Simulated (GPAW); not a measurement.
**Dielectric function and optical constants of Te2Pt (Moncheite)**

Aim: the dielectric function of Te2Pt (Moncheite), and the optical constants that follow from it. The cell comes from an older database entry, whose edges can differ from later determinations, mostly by under a per cent.

Method: DFT, PBE, plane-wave PAW (GPAW data sets), scalar-relativistic, RPA, optical limit, in GPAW 26.7.0.

This is a report of a sequence of runs, with most program output left out.

The database entry behind the starting cell differs from later determinations by our own check (about 0.4 % short, ideal inner coordinate), so it need not match the best structure at ambient conditions.

### Step 1. Starting point

The structure is trigonal, space group P-3m1 (No. 164). The conventional cell has a = 4.010 Å, b = 4.010 Å, c = 5.201 Å, α = 90.00°, β = 90.00°, γ = 120.00°. Nearest to Pt lie 6 Te at 2.66 Å. Nearest to Te lie 3 Pt at 2.66 Å. Farther neighbours and most contacts between anions are not listed.

### Step 2. Ground state

The self-consistent density comes first; it also tells whether there is a gap, which decides the occupations and the need for a Drude term.

This step: DFT, PBE, plane-wave PAW (GPAW data sets), scalar-relativistic, ground state (GPAW 26.7.0).

gs.py

```python
from ase import Atoms
from ase.dft.bandgap import bandgap
from gpaw import GPAW, PW, FermiDirac

atoms = Atoms(['Pt', 'Te', 'Te'],
              cell=[[4.010000000000, 0.000000000000, 0.000000000000],
                    [-2.005000000000, 3.472761869200, 0.000000000000],
                    [0.000000000000, 0.000000000000, 5.201000000000]],
              scaled_positions=[[0.000000000000, 0.000000000000, 0.000000000000],
                                [0.666666666700, 0.333333333300, 0.750000000000],
                                [0.333333333300, 0.666666666700, 0.250000000000]],
              pbc=[True, True, True])
atoms.calc = GPAW(mode=PW(500), xc='PBE', kpts={'size': (9, 9, 5), 'gamma': True},
                  occupations=FermiDirac(0.05), maxiter=150, txt='gs.txt')
print('energy (eV)', atoms.get_potential_energy())
print('Fermi level (eV)', atoms.calc.get_fermi_level())
print('valence electrons', atoms.calc.get_number_of_electrons())
print('gap (eV)', bandgap(atoms.calc, output=None)[0])
print('direct gap (eV)', bandgap(atoms.calc, direct=True, output=None)[0])
atoms.calc.write('gs.gpw')
```

Launch:

```sh
> OMP_NUM_THREADS=1 python gs.py
```

The job ended after 34 s (1 thread of Arm Neoverse V1, shared host; peak memory 0.18 GiB).

Numbers from this step:

```
energy       : -13.92 eV
Fermi energy : 8.961 eV
electrons    : 28
```

There are states at the Fermi level within the smearing, so the occupations stay smeared and the carriers get a Drude term.

### Step 3. Bands for the response

The response needs many more empty bands than the density does.

This step: DFT, PBE, plane-wave PAW (GPAW data sets), scalar-relativistic, bands at fixed density (GPAW 26.7.0).

nscf.py

```python
from ase.dft.bandgap import bandgap
from gpaw import GPAW, FermiDirac

calc = GPAW('gs.gpw').fixed_density(kpts={'size': (15, 15, 9), 'gamma': True}, nbands=54, convergence={'bands': 48},
                                    occupations=FermiDirac(0.05), txt='nscf.txt')
print('gap (eV)', bandgap(calc, output=None)[0])
print('direct gap (eV)', bandgap(calc, direct=True, output=None)[0])
print('top band over the Fermi level (eV)', min(calc.get_eigenvalues(kpt=k)[47] for k in range(len(calc.get_ibz_k_points()))) - calc.get_fermi_level())
calc.write('full.gpw', mode='all')
```

Launch:

```sh
> OMP_NUM_THREADS=1 python nscf.py
```

Run time: 9.9 min. Hardware: 1 thread; peak memory 0.58 GiB.

### Step 4. Dielectric function, RPA

Local fields let the induced charge screen the field inside the cell, which as a rule lowers ε, most along directions where the density is uneven.

This step: DFT, PBE, plane-wave PAW (GPAW data sets), scalar-relativistic, RPA, optical limit (GPAW 26.7.0).

df.py

```python
from gpaw.response.df import DielectricFunction

df = DielectricFunction('full.gpw', frequencies={'type': 'nonlinear', 'domega0': 0.03, 'omega2': 8},
                        ecut=50,
                        eta=0.15,
                        nbands=48,
                        rate=0.05,
                        txt='df.txt')
for direction in ['x', 'z']:
    df.get_dielectric_function(xc='RPA', direction=direction, filename=f'df_{direction}.csv')
```

Launch:

```sh
> OMP_NUM_THREADS=1 python df.py
```

Wall time 90 s (1 thread); peak memory 0.34 GiB.

Sum at mesh points, not converged in k. Table of Im ε by photon energy; read off at these points:

| photon energy (eV) | E ∥ x | E ∥ z |
| --- | --- | --- |
| 0.5 | 40.4 | 33.0 |
| 1.0 | 36.0 | 19.8 |
| 1.5 | 31.6 | 17.4 |
| 2.0 | 25.0 | 20.0 |
| 2.5 | 16.2 | 18.1 |
| 3.0 | 10.0 | 11.5 |
| 3.5 | 7.26 | 8.08 |
| 4.0 | 6.89 | 5.81 |
| 4.5 | 6.96 | 6.91 |
| 5.0 | 6.34 | 6.16 |
| 5.5 | 6.36 | 4.79 |
| 6.0 | 6.77 | 4.62 |
| 6.5 | 6.17 | 3.99 |
| 7.0 | 5.70 | 2.96 |
| 7.5 | 4.59 | 2.69 |
| 8.0 | 3.24 | 2.90 |
| 8.5 | 2.80 | 3.06 |
| 9.0 | 2.79 | 3.07 |
| 9.5 | 2.77 | 3.44 |
| 10.0 | 3.00 | 2.89 |
| 10.5 | 2.66 | 2.61 |
| 11.0 | 2.36 | 2.46 |
| 11.5 | 1.96 | 2.16 |
| 12.0 | 1.70 | 1.91 |
| 12.5 | 1.48 | 1.60 |
| 13.0 | 1.36 | 1.52 |
| 13.5 | 1.23 | 1.39 |

Values under 1 per cm are given as 1; sum at mesh points, not converged in k. Absorption coefficient against photon energy:

| photon energy (eV) | E ∥ x (1/cm) | E ∥ z (1/cm) |
| --- | --- | --- |
| 0.492 | 3.1e5 | 3.4e5 |
| 1.010 | 4.3e5 | 3.3e5 |
| 1.486 | 5.6e5 | 3.7e5 |
| 1.985 | 7.9e5 | 5.6e5 |
| 2.508 | 8.9e5 | 8.2e5 |
| 3.018 | 9.0e5 | 8.8e5 |
| 3.510 | 8.3e5 | 8.6e5 |
| 3.980 | 8.0e5 | 8.0e5 |
| 4.516 | 8.8e5 | 8.9e5 |
| 4.981 | 9.4e5 | 9.9e5 |
| 5.515 | 1.0e6 | 1.0e6 |
| 6.021 | 1.1e6 | 1.0e6 |
| 6.494 | 1.3e6 | 1.1e6 |
| 6.985 | 1.4e6 | 1.0e6 |
| 7.496 | 1.5e6 | 9.3e5 |
| 8.026 | 1.4e6 | 9.5e5 |
| 8.516 | 1.3e6 | 1.1e6 |
| 9.023 | 1.3e6 | 1.1e6 |
| 9.483 | 1.3e6 | 1.3e6 |
| 10.026 | 1.5e6 | 1.4e6 |
| 10.519 | 1.5e6 | 1.4e6 |
| 11.029 | 1.6e6 | 1.4e6 |
| 11.479 | 1.6e6 | 1.4e6 |
| 12.023 | 1.5e6 | 1.4e6 |
| 12.504 | 1.5e6 | 1.4e6 |
| 13.000 | 1.4e6 | 1.3e6 |
| 13.512 | 1.4e6 | 1.3e6 |

Sum at mesh points, not converged in k. Table of Im ε, E ∥ x by photon energy; read off at these points:

| photon energy (eV) | without local fields | with local fields |
| --- | --- | --- |
| 0.500 | 40.8 | 40.4 |
| 0.750 | 41.6 | 40.5 |
| 1.000 | 37.3 | 36.0 |
| 1.250 | 30.6 | 29.3 |
| 1.500 | 33.5 | 31.6 |
| 1.591 | 33.9 | 32.0 |
| 1.750 | 31.1 | 29.5 |
| 2.000 | 26.2 | 25.0 |
| 2.250 | 21.8 | 21.0 |
| 2.500 | 16.7 | 16.2 |
| 2.750 | 13.5 | 13.2 |
| 3.000 | 10.2 | 10.0 |
| 3.250 | 8.67 | 8.51 |
| 3.500 | 7.42 | 7.26 |
| 3.750 | 6.98 | 6.79 |
| 4.000 | 7.07 | 6.89 |
| 4.250 | 7.27 | 7.09 |
| 4.500 | 7.14 | 6.96 |
| 4.750 | 7.10 | 6.95 |
| 5.000 | 6.49 | 6.34 |
| 5.250 | 6.81 | 6.58 |
| 5.500 | 6.55 | 6.36 |
| 5.750 | 6.43 | 6.25 |
| 6.000 | 7.01 | 6.77 |
| 6.250 | 7.01 | 6.85 |
| 6.500 | 6.41 | 6.17 |
| 6.750 | 6.22 | 5.90 |
| 7.000 | 6.12 | 5.70 |
| 7.250 | 5.65 | 5.30 |
| 7.500 | 4.86 | 4.59 |
| 7.750 | 4.07 | 3.78 |
| 8.000 | 3.59 | 3.24 |
| 8.250 | 3.39 | 3.01 |
| 8.500 | 3.17 | 2.80 |
| 8.750 | 3.08 | 2.69 |
| 9.000 | 3.24 | 2.79 |
| 9.250 | 3.26 | 2.82 |
| 9.500 | 3.26 | 2.77 |
| 9.750 | 3.44 | 2.89 |
| 10.000 | 3.48 | 3.00 |
| 10.250 | 3.18 | 2.81 |
| 10.500 | 2.99 | 2.66 |
| 10.750 | 2.73 | 2.46 |
| 11.000 | 2.59 | 2.36 |
| 11.250 | 2.33 | 2.16 |
| 11.500 | 2.15 | 1.96 |
| 11.750 | 2.03 | 1.82 |
| 12.000 | 1.93 | 1.70 |
| 12.250 | 1.83 | 1.58 |
| 12.500 | 1.74 | 1.48 |
| 12.750 | 1.66 | 1.41 |
| 13.000 | 1.58 | 1.36 |
| 13.250 | 1.43 | 1.27 |
| 13.500 | 1.35 | 1.23 |
| 13.750 | 1.29 | 1.21 |

Sum at mesh points, not converged in k. Table of loss function −Im 1/ε at q → 0 by energy loss; read off at these points:

| energy loss (eV) | E ∥ x | E ∥ z |
| --- | --- | --- |
| 0.5 | 0.0170 | 0.0130 |
| 1.0 | 0.0278 | 0.0504 |
| 1.5 | 0.0311 | 0.0501 |
| 2.0 | 0.0382 | 0.0468 |
| 2.5 | 0.0522 | 0.0542 |
| 3.0 | 0.0743 | 0.0749 |
| 3.5 | 0.117 | 0.107 |
| 4.0 | 0.143 | 0.160 |
| 4.5 | 0.143 | 0.144 |
| 5.0 | 0.157 | 0.154 |
| 5.5 | 0.156 | 0.190 |
| 6.0 | 0.148 | 0.207 |
| 6.5 | 0.155 | 0.229 |
| 7.0 | 0.159 | 0.301 |
| 7.5 | 0.165 | 0.368 |
| 8.0 | 0.220 | 0.343 |
| 8.5 | 0.282 | 0.327 |
| 9.0 | 0.323 | 0.325 |
| 9.5 | 0.330 | 0.289 |
| 10.0 | 0.302 | 0.330 |
| 10.5 | 0.314 | 0.367 |
| 11.0 | 0.331 | 0.383 |
| 11.5 | 0.363 | 0.413 |
| 12.0 | 0.414 | 0.455 |
| 12.5 | 0.476 | 0.543 |
| 13.0 | 0.539 | 0.599 |
| 13.5 | 0.619 | 0.661 |

Sum at mesh points, not converged in k. The reflectivity at normal incidence by photon energy; read off at these points:

| photon energy (eV) | E ∥ x (%) | E ∥ z (%) |
| --- | --- | --- |
| 0.50 | 76.7 | 82.5 |
| 1.00 | 62.9 | 54.6 |
| 1.50 | 59.1 | 46.8 |
| 2.00 | 61.5 | 50.2 |
| 2.32 | 62.1 | 55.1 |
| 2.50 | 60.2 | 55.1 |
| 2.78 | 60.8 | 56.7 |
| 3.00 | 57.7 | 54.6 |
| 3.50 | 48.0 | 49.0 |
| 4.00 | 38.8 | 40.6 |
| 4.50 | 37.5 | 38.0 |
| 5.00 | 36.4 | 40.0 |
| 5.50 | 36.4 | 38.8 |
| 6.00 | 36.0 | 35.5 |
| 6.50 | 39.8 | 36.2 |
| 7.00 | 41.5 | 33.7 |
| 7.50 | 46.1 | 25.5 |
| 7.67 | 47.0 | 24.0 |
| 8.00 | 43.9 | 21.9 |
| 8.50 | 38.4 | 23.4 |
| 9.00 | 32.5 | 22.9 |
| 9.50 | 31.6 | 27.7 |
| 10.00 | 33.0 | 29.4 |
| 10.50 | 35.6 | 28.1 |
| 11.00 | 37.1 | 28.5 |
| 11.50 | 38.7 | 30.5 |
| 12.00 | 38.0 | 30.7 |
| 12.10 | 37.9 | 31.2 |
| 12.50 | 37.0 | 29.4 |
| 13.00 | 35.3 | 27.0 |
| 13.50 | 33.4 | 26.1 |

At chosen wavelengths:

| wavelength (nm) | n x | k x | R (%) x | 1/α x | n z | k z | R (%) z | 1/α z |
| --- | --- | --- | --- | --- | --- | --- | --- | --- |
| 1550 | 4.53 | 4.445 | 64.0 | 28 nm | 2.99 | 3.980 | 62.3 | 31 nm |
| 633 | 3.27 | 3.962 | 61.5 | 13 nm | 3.61 | 2.759 | 50.0 | 18 nm |
| 450 | 1.95 | 3.354 | 60.9 | 11 nm | 2.36 | 3.244 | 56.7 | 11 nm |
| 405 | 1.65 | 2.854 | 56.5 | 11 nm | 1.91 | 2.820 | 53.5 | 11 nm |
| 365 | 1.58 | 2.469 | 50.4 | 12 nm | 1.71 | 2.576 | 51.0 | 11 nm |
| 308 | 1.76 | 1.961 | 38.6 | 12 nm | 1.50 | 1.918 | 39.6 | 13 nm |
| 248 | 1.72 | 1.847 | 36.4 | 11 nm | 1.57 | 1.964 | 40.0 | 10 nm |

A polished face would reflect 57 % of daylight and look light grey (CIE x = 0.309, y = 0.329 under D65).

### Step 5. What came out

At this level (PBE, RPA) Te2Pt is a metal. The mesh is too coarse to trust the carriers' weight, the reflectivity or the colour to better than tens of per cent. A polished face would reflect 57 % of daylight and look light grey (CIE x = 0.309, y = 0.329 under D65). The carriers' damping of 0.05 eV is typed, not computed; it shapes the response at the lowest energies. Spin-orbit coupling is left out although heavy atoms are present. In this version of GPAW the matrix elements of the optical limit are incomplete, which can lower ε − 1 by up to a tenth where first-row anions or d states rule, and shift it by more in d metals. GPAW's carrier term has the form −ωp²/(ω + i·rate)², which damps like twice the rate and fails at low energy, so the curves leave the lowest energies out. The sum runs over mesh points 0.13 Å⁻¹ apart with no interpolation, so peaks are partly noise of the mesh, and the Drude plasma energy, a sum over the Fermi surface, isn't converged.

[Machine, clock and banner lines and Python warnings are left out of the logs.]

[Logs are printed without paths, hosts, clocks, repeated set-up lines and the standing remarks that a program may print on its own settings, such as how far it seeks lower states.]

[Hosts, paths, dates, database ids (printed as entryN), source tags and the programs' standing remarks are cut or masked in the printed files.]
